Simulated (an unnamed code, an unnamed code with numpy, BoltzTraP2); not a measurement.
# Band extrema and thermoelectric coefficients of K2Se, part 2 of 2

Aim: where do the bands of K2Se have their extrema, how heavy are electrons and holes, and what Seebeck coefficient follows?

unnamed code; DFT LDA, scalar-relativistic, plane waves, PAW.

So far, gap on the ground-state mesh (eV): step 2 (a first look on a coarse mesh) 1.90; step 3 (relaxing the structure) 2.07; step 5 (tight relaxation) 2.07; step 6 (band mesh and path) 2.07. The relaxed cell has a = 7.455 Å (conventional setting).

## (7) Curvature at the band edges

Central differences along 13 directions give the curvature at each extremum. Two step lengths are used, which the caption names.

File input.yaml:

```yaml
crystal:
  lattice:
    - [0.0, 3.7273269165, 3.7273269165]
    - [3.7273269165, 0.0, 3.7273269165]
    - [3.7273269165, 3.7273269165, 0.0]
  atoms:
    - { symbol: K, position: [0.25, 0.25, 0.25] }
    - { symbol: K, position: [0.75, 0.75, 0.75] }
    - { symbol: Se, position: [0.0, 0.0, 0.0] }
kpoints:
  mp_grid: { grid: [6, 6, 6] }
hamiltonian:
  xc: lda
scf:
  occupations: { method: gaussian, width: 0.01 }
  n_extra_bands: 9
output:
  eigenvalues: true
  eigenstates:
    kpoints:
      - [0.0, 0.0, 0.0]
      - [0.0, 0.00474578, 0.00474578]
      - [0.00474578, 0.0, 0.00474578]
      - [0.00474578, 0.00474578, 0.0]
      - [0.003355773, 0.003355773, 0.006711546]
      - [-0.003355773, 0.003355773, 0.0]
      - [0.003355773, 0.006711546, 0.003355773]
      - [-0.003355773, 0.0, 0.003355773]
      [... 98 more points cut here ...]
checkpoint:
  read: start.run
  write: ck
  compress: false
  write_wavefunctions: false
  write_every: 100000
```

Run with:

```
dft run input.yaml --threads 2 --pin off --max-ram 5120MiB --backend cpu --events-out ev --progress --plain --runs-dir out
```

Numbers of over 12 decimals in the logs are rounded to 6 here.

Output:

```text
[...]
Crystal: 3 atoms, lattice volume = 103.567 Å³
Basis set: ecut = 420 eV, 2085 PW (Γ)
Bands: 26, of which v1, the nominal top of the filled ones, is band 17 counted from 1 (16 counted from 0)
Symmetry: 48 space group operations
[...]
k-points: 16 of 216
[...]
SCF iter   2: F=-8379.179844 eV  HF=-8379.179844 eV  |F-HF|=4.91e-11  |Δ(HF+E_count)|=   5.84e-8  Δρ=1.52e-7  dr2=1.14e-11  ethr=1.00e-12  ⟨swp⟩=4.9  Hψ=1394  notcnv=0
SCF 1 converged in 2 iterations: F = -8379.179844 eV  dr2 = 1.14e-11
[...]
SCF converged after 2 iterations
Free energy (F): -8379.179844 eV
[...]
Internal energy: -8379.179844 eV  (E = F + TS)
E sigma→0 (E₀):  -8379.179844 eV
Fermi energy:    4.158332 eV
[...]
--- Band table (eV; the first three rows and the last of 16) ---
  k-point 0: bands = [... 13 lower, -7.0511, 2.8955, 2.8955, 2.8955, 5.1947, 8.2767, 8.2767, 10.5595, ... 5 higher]
  k-point 1: bands = [... 13 lower, -6.9810, 2.6657, 2.9332, 2.9332, 5.8166, 8.3118, 8.3118, 9.8867, ... 5 higher]
  k-point 2: bands = [... 13 lower, -6.8534, 2.4232, 3.0093, 3.0093, 6.8962, 8.4621, 8.4621, 8.7839, ... 5 higher]
  k-point 15: bands = [... 13 lower, -6.7397, 2.4262, 2.8771, 3.1058, 6.4739, 8.3140, 9.0637, 9.6773, ... 5 higher]
```

It took 2.6 s on 2 threads of Intel Xeon 6975P-C (Granite Rapids), shared host; peak memory 0.44 GiB.

This step gave:

| Item | Value |
| --- | --- |
| gap | 2.073 eV |
| least direct gap at the extrema | 2.299 eV |

Principal masses from central differences at 0.008 and 0.03 1/Å; none where several bands meet, where no mass tensor could be fitted or where the gap at the point is too small for a parabola. Band extrema:

```tsv
band	point	k1	k2	k3	valleys in the zone	degeneracy	E - E_VBM (eV)	direct gap there (eV)	m1 (m_e)	m2 (m_e)	m3 (m_e)	DOS mass of one valley (m_e)	conductivity mass (m_e)	non-parabolicity (1/eV)
conduction	Γ	0	0	0	1	1	2.073	2.299	0.302	0.302	0.302	0.302	0.302	-
valence	X	0	-0.5	-0.5	3	2	0	3.179	-	-	-	-	-	-
```

Cartesian directions of the cell. Directional masses, by row:

```tsv
band	point	branch from the edge	offset from the edge (eV)	m along 100 (m_e)	m along 010 (m_e)	m along 001 (m_e)	m along 110 (m_e)	m along 101 (m_e)	m along 011 (m_e)	m along 111 (m_e)
conduction	Γ	1	0	0.302	0.302	0.302	0.301	0.301	0.301	0.302
valence	X	1	0	5.23	12.6	12.6	7.39	7.39	24.6	11
valence	X	2	0	5.23	1.08	1.08	1.8	1.8	1.04	1.42
```

Band alignment, in eV, zero at the valence-band maximum:

```tsv
	energy (eV)
conduction Γ	2.07
valence X	0.00
valence X	0.00
```

The refined gap is 2.073 eV, within a few meV of the value on the ground-state mesh.

## (8) Transport from the interpolated bands

The bands are interpolated by star functions and summed on a fine mesh. With rigid bands and one relaxation time τ, the Seebeck coefficient is free of τ and the conductivities scale with it.

This step: DFT LDA, scalar-relativistic, plane waves, PAW (unnamed code with numpy post-processing).

This step gave:

- hole density-of-states mass at 300 K: 28.3 m_e, all valleys
- electron density-of-states mass at 300 K: 0.307 m_e, all valleys; rough where light
- gap used: 2.073 eV

Rigid bands, constant relaxation time; rows that the mesh does not resolve are left out; x, y and z agree. Transport, by row, the first 40 of 47 rows:

```tsv
T (K)	doping (cm^-3, + holes)	mu - E_VBM (eV)	S x (uV/K)	sigma/tau x (1/(Ω m s))	kappa_e/tau x (W/(m K s))	S² sigma/tau x (W/(m K² s))	R_H, B along z (cm³/C)	Lorenz number (1e-8 V²/K²)	conductivity mass (m_e)	minority/majority carriers	mean S with tau ~ 1/DOS (uV/K)
300	-1.00e21	3.004	-10.6	5.66e19	4.13e14	6.34e9	-0.00624	2.43	0.498	1.30e-50	-0.2
300	-3.00e20	2.546	-22.3	2.17e19	1.57e14	1.08e10	-0.0208	2.42	0.389	2.20e-42	-9.6
300	-1.00e20	2.313	-44.1	8.12e18	5.73e13	1.58e10	-0.0624	2.35	0.347	5.30e-38	-28.6
300	-3.00e19	2.18	-90.8	2.60e18	1.70e13	2.14e10	-0.208	2.18	0.325	3.00e-35	-61.7
300	-1.00e19	2.115	-158.5	8.87e17	5.33e12	2.23e10	-0.625	2	0.318	1.10e-33	-119
300	-3.00e18	2.07	-250.5	2.69e17	1.53e12	1.69e10	-2.08	1.9	0.314	2.10e-32	-205
300	-1.00e18	2.037	-341.5	8.99e16	5.03e11	1.05e10	-6.25	1.86	0.313	2.20e-31	-294
300	-1.00e17	1.976	-538.2	9.01e15	4.99e10	2.61e9	-62.4	1.85	0.313	2.40e-29	-489.7
300	1.00e17	0.2724	1089	2.30e14	9.75e8	2.72e8	160	1.42	12.3	2.40e-29	1101
300	1.00e18	0.2129	890.4	2.30e15	9.75e9	1.82e9	16	1.42	12.3	2.40e-31	902.9
300	3.00e18	0.1845	795.7	6.89e15	2.93e10	4.36e9	5.32	1.42	12.3	2.70e-32	808.3
300	1.00e19	0.1533	692	2.30e16	9.75e10	1.10e10	1.6	1.42	12.3	2.40e-33	704.6
300	3.00e19	0.1249	597.3	6.89e16	2.93e11	2.46e10	0.533	1.42	12.3	2.70e-34	610
300	1.00e20	0.0936	493.6	2.29e17	9.77e11	5.59e10	0.16	1.42	12.3	2.40e-35	506.5
300	3.00e20	0.0646	399.1	6.86e17	2.94e12	1.09e11	0.0535	1.43	12.3	2.60e-36	412.8
300	1.00e21	0.0316	295.9	2.27e18	9.91e12	1.98e11	0.0163	1.46	12.4	2.20e-37	311.9
600	-1.00e21	2.997	-22.8	5.61e19	8.34e14	2.91e10	-0.00627	2.48	0.502	5.40e-25	4.2
600	-3.00e20	2.54	-44.5	2.15e19	3.03e14	4.26e10	-0.0208	2.34	0.393	1.20e-20	-21
600	-1.00e20	2.303	-85	8.00e18	1.05e14	5.78e10	-0.0625	2.19	0.352	3.60e-18	-55.2
600	-3.00e19	2.159	-156.6	2.53e18	3.04e13	6.21e10	-0.208	2	0.334	2.00e-16	-116.6
600	-1.00e19	2.076	-239.4	8.60e17	9.80e12	4.93e10	-0.626	1.9	0.328	2.90e-15	-193.9
600	-3.00e18	2.004	-338.6	2.60e17	2.89e12	2.98e10	-2.09	1.86	0.325	4.00e-14	-290.5
600	-1.00e18	1.944	-431.9	8.68e16	9.60e11	1.62e10	-6.26	1.84	0.325	3.80e-13	-383
600	-1.00e17	1.824	-629.7	8.68e15	9.58e10	3.44e9	-62.6	1.84	0.324	3.90e-11	-580.5
600	1.00e17	0.5838	1139	2.20e14	1.53e9	2.85e8	158	1.16	12.8	3.90e-11	-
600	1.00e18	0.4648	940.7	2.20e15	1.53e10	1.94e9	15.8	1.16	12.8	3.90e-13	990.1
600	3.00e18	0.4079	846	6.59e15	4.58e10	4.72e9	5.28	1.16	12.8	4.30e-14	895.4
600	1.00e19	0.3457	742.3	2.20e16	1.53e11	1.21e10	1.58	1.16	12.8	3.90e-15	791.7
600	3.00e19	0.2888	647.6	6.59e16	4.58e11	2.76e10	0.528	1.16	12.8	4.30e-16	697
600	1.00e20	0.2263	543.8	2.20e17	1.53e12	6.49e10	0.158	1.16	12.8	3.80e-17	593.3
600	3.00e20	0.1689	449.1	6.58e17	4.59e12	1.33e11	0.0528	1.16	12.8	4.20e-18	498.7
600	1.00e21	0.1045	345	2.19e18	1.54e13	2.61e11	0.0158	1.17	12.9	3.60e-19	395.4
900	-3.00e20	2.53	-66	2.12e19	4.31e14	9.26e10	-0.0209	2.25	0.398	2.60e-13	-33.3
900	-1.00e20	2.286	-120.1	7.83e18	1.46e14	1.13e11	-0.0627	2.07	0.36	1.80e-11	-81.5
900	-3.00e19	2.124	-203.1	2.46e18	4.25e13	1.01e11	-0.209	1.92	0.344	4.90e-10	-158
900	-1.00e19	2.018	-290.8	8.32e17	1.39e13	7.04e10	-0.627	1.86	0.339	5.80e-9	-242.6
900	-3.00e18	1.917	-392	2.51e17	4.15e12	3.86e10	-2.09	1.84	0.337	7.10e-8	-342.4
900	-1.00e18	1.829	-485.9	8.38e16	1.38e12	1.98e10	-6.27	1.83	0.336	6.60e-7	-435.9
900	-1.00e17	1.65	-684	8.38e15	1.38e11	3.92e9	-62.7	1.83	0.336	6.70e-5	-633.8
900	1.00e17	0.9041	1148	2.15e14	5.33e9	2.83e8	123	2.76	13.1	6.70e-5	-
```

Mean of the diagonal. Seebeck coefficient against p-type doping:

```tsv
p-type doping (cm^-3)	300 K (μV/K)	600 K (μV/K)	900 K (μV/K)
1.0e17	1089	1139	1148
1.0e18	890	941	956
3.0e18	796	846	862
1.0e19	692	742	758
3.0e19	597	648	663
1.0e20	494	544	559
3.0e20	399	449	464
1.0e21	296	345	360
```

The density of states has structure finer than the step of the table below, so its rows give means over 0.2 eV, whole bins alone (the curve runs from -1.5 to 3.56 eV). Peaks (eV: height): -0.70: 11.0, -0.16: 18.2, -0.04: 21.5.

The density of states by energy, zero at the valence-band maximum; means over each step:

energy (eV), density of states (states/eV/cell) and a bar:
```
     -1.2        0.0 
     -1.0        0.0 
     -0.8        3.5 ###########
     -0.6        6.0 ###################
     -0.4        2.2 #######
     -0.2        9.6 ##############################
      0.0        8.7 ###########################
      0.2        0.0 
      0.4        0.0 
      0.6        0.0 
      0.8        0.0 
      1.0        0.0 
      1.2        0.0 
      1.4        0.0 
      1.6        0.0 
      1.8        0.0 
      2.0        0.0 
      2.2        0.0 
      2.4        0.1 
      2.6        0.1 
      2.8        0.2 #
      3.0        0.2 #
      3.2        0.6 ##
      3.4        1.9 ######
```

Settings: bands on 14×14×14 points, 692 star functions (5 a point), sums on 90×90×90; no shift of the gap.

The thermal density-of-states mass of electrons, 0.31 mₑ, agrees with 0.30 mₑ from the curvature and the valley count.

## (9) The same bands in BoltzTraP2

BoltzTraP2 reads the same dense bands, as an independent check.

This step: DFT LDA, scalar-relativistic, plane waves, PAW; rigid bands, constant relaxation time (BoltzTraP2 26.3.1).

Run with:

```
btp2 -vv -n 2 interpolate -m 5 -e -0.11 -E 0.11 boltztrap.boltztrap
btp2 -vv -n 2 integrate interpolation.bt2 300:1000:300
```

Output:

```text
[... loader messages cut ...]
INFO    │ successfully loaded a VASP calculation
INFO    │ Fermi energy: 0.152816
INFO    │ Number of independent second-order linear response tensors: 1
INFO    │ Nvalence (before BANDANA) = 34.0
INFO    │ BANDANA output
INFO    │ 14 0.081346 0.106407 True
INFO    │ 15 0.097795 0.114728 True
INFO    │ 16 0.106407 0.114728 True
INFO    │ 17 0.190901 0.284576 True
INFO    │ Nvalence (after BANDANA chops off low and high lying bands) = 6.0
INFO    │ there are 104 irreducible k points in the input
INFO    │ 520 irreducible k points have been requested
INFO    │ 48 unique rotations
INFO    │ 24960 total k points in the sphere
INFO    │ 653 irreducible k points have been generated
INFO    │ the interpolation took 0.0738 s
INFO    │ about to save the results to <dir>
INFO    │ saving the results took 0.027 s
INFO    │ successfully loaded a BT2 calculation
INFO    │ Fermi energy: 0.152816
INFO    │ sucessfully loaded interpolation.bt2
INFO    │ rebuilding the bands took 0.219 s
INFO    │ computing the DOS took 0.0909 s
INFO    │ smoothing the DOS took 0.000654 s
INFO    │ Temperatures: [300. 600. 900.]
INFO    │ Fermi level from DFT: 0.152816
INFO    │ Refined Fermi level: 0.152769
INFO    │ Intrinsic chemical potential for each T: [0.15276949 0.15276949 0.15276949]
INFO    │ Chemical potentials: [0.10769627 0.10817072 0.10864518 0.10911963 0.10959409 0.11006854
INFO    │  ...
INFO    │ computing the FD moments took 0.0817 s
INFO    │ trace output file: interpolation.trace
INFO    │ conductivity/seebeck output file: interpolation.condtens
INFO    │ Hall coefficient output file: interpolation.halltens
INFO    │ JSON output file: interpolation.btj
```

Run time: 2.9 s. Hardware: 2 threads; peak memory 0.44 GiB.

Resolved: 1.6 or more steps of the interpolation mesh to the thermal or Fermi wavevector, and some 400 points in the thermal shell; interpolated between the rows of .condtens and .halltens to the stated doping; x, y and z agree. Transport, by row:

```tsv
T (K)	doping (cm^-3, + holes)	mu - E_VBM (eV)	S x (uV/K)	sigma/tau x (1/(Ω m s))	kappa_e/tau x (W/(m K s))	R_H xyz, B along z (cm³/C)	resolved by the mesh
300	-1.00e21	3.004	-10.5	5.66e19	4.04e14	-0.00622	yes
300	-3.00e20	2.545	-25.5	2.11e19	1.67e14	-0.0214	no
300	-1.00e20	2.315	-45.9	8.20e18	5.89e13	-0.0618	no
300	-3.00e19	2.18	-87.6	2.59e18	1.63e13	-0.209	no
300	-1.00e19	2.115	-155.2	8.79e17	5.37e12	-0.631	no
300	-1.00e18	2.037	-339.8	9.08e16	4.89e11	-6.19	no
300	1.00e18	0.213	889.5	2.30e15	9.74e9	15.9	yes
300	1.00e19	0.1535	691.3	2.30e16	9.87e10	1.59	yes
300	3.00e19	0.125	596.7	6.90e16	2.96e11	0.53	yes
300	1.00e20	0.0937	493.1	2.30e17	9.90e11	0.159	yes
300	3.00e20	0.0648	398.6	6.88e17	2.98e12	0.0533	yes
300	1.00e21	0.0317	295.6	2.27e18	1.00e13	0.0162	yes
600	-1.00e21	2.996	-21.4	5.59e19	8.38e14	-0.0063	yes
600	-3.00e20	2.539	-44	2.16e19	3.02e14	-0.0208	yes
600	-1.00e20	2.304	-86.5	8.08e18	1.05e14	-0.0619	yes
600	-3.00e19	2.16	-156.8	2.51e18	3.08e13	-0.211	no
600	-1.00e19	2.076	-238.5	8.53e17	9.94e12	-0.631	yes
600	-1.00e18	1.944	-430.5	8.63e16	9.70e11	-6.29	yes
600	1.00e18	0.4648	940.4	2.20e15	1.51e10	15.8	yes
600	1.00e19	0.3458	742.1	2.20e16	1.52e11	1.58	yes
600	3.00e19	0.2889	647.4	6.60e16	4.58e11	0.527	yes
600	1.00e20	0.2264	543.6	2.20e17	1.53e12	0.158	yes
600	3.00e20	0.169	448.9	6.60e17	4.60e12	0.0527	yes
600	1.00e21	0.1046	344.8	2.20e18	1.54e13	0.0158	yes
900	-1.00e21	2.976	-37.2	5.50e19	1.27e15	-0.00636	yes
900	-3.00e20	2.53	-65.2	2.13e19	4.30e14	-0.0209	yes
900	-1.00e20	2.287	-120.9	7.88e18	1.45e14	-0.0623	yes
900	-3.00e19	2.125	-204	2.45e18	4.28e13	-0.209	yes
900	-1.00e19	2.018	-291.2	8.29e17	1.41e13	-0.629	yes
900	-1.00e18	1.829	-486	8.34e16	1.40e12	-6.29	yes
900	1.00e18	0.7256	956	2.14e15	1.73e10	13	yes
900	1.00e19	0.547	757.7	2.14e16	1.74e11	1.3	yes
900	3.00e19	0.4617	663	6.43e16	5.21e11	0.433	yes
900	1.00e20	0.3681	559.2	2.14e17	1.74e12	0.13	yes
900	3.00e20	0.2822	464.3	6.43e17	5.22e12	0.0432	yes
900	1.00e21	0.1863	359.9	2.14e18	1.75e13	0.0128	yes
```

Where its mesh resolves the carriers it lies within 2 µV/K of the own sums, in the mean over directions.

## (10) Outcome

```
gap                                                      : 2.073 eV, indirect
valence-band maximum                                     : X
conduction-band minimum                                  : Γ
electron masses (mₑ)                                     : 0.302, 0.302, 0.302
hole valleys                                             : 3
hole masses along [100], from the top branch down (mₑ)   : 5.23, 5.23
hole masses along [111], from the top branch down (mₑ)   : 11, 1.42
Seebeck coefficient at 300 K, n-type 1e19 cm⁻³ (x, y, z) : -158, -158, -158 µV/K
Seebeck coefficient at 300 K, p-type 1e19 cm⁻³ (x, y, z) : 692, 692, 692 µV/K
```

What this shows: K2Se has an indirect gap of 2.07 eV at this level, from X to Γ, with conductivity masses of 0.30 mₑ (from the curvature) for electrons and 12 mₑ (thermal average) for holes. The conduction valley is nearly isotropic. The valence top is 2-fold degenerate, so holes have several branches whose masses depend on direction. At 1e20 cm⁻³ and 300 K the power factor over τ is larger for holes, by a factor of 3.5; equal relaxation times are assumed, which favours heavy bands. BoltzTraP2 and the finer own interpolation differ by 0 µV/K in the median over 29 shared points, 2 at most. Between 1e17 and 1e18 cm⁻³ the Seebeck coefficient of holes falls by 198 µV/K, the (k/e) ln 10 = 198 µV/K a decade of a non-degenerate gas. At 300 K and 1e18 cm⁻³ the holes give a Lorenz number of 1.42e-8 V²/K², against 1.86e-8 for one parabolic band: bands that are flat along one direction or narrow against kT pull it down (1.49e-8 in two dimensions). Holes this heavy tend to trap themselves as small polarons, for which band transport fails. Semilocal functionals usually give gaps that are too small, and light masses that are too light along with them. Spin–orbit coupling is left out, which can shift and split bands of the heavier elements.

[Launcher and loader lines and one remark on files are left out of these logs.]

[Logs are printed without paths, hosts, clocks, repeated set-up lines and the standing remarks that a program may print on its own settings, such as how far it seeks lower states.]

[Hosts, paths, dates, database ids (printed as entryN), source tags and the programs' standing remarks are cut or masked in the printed files.]
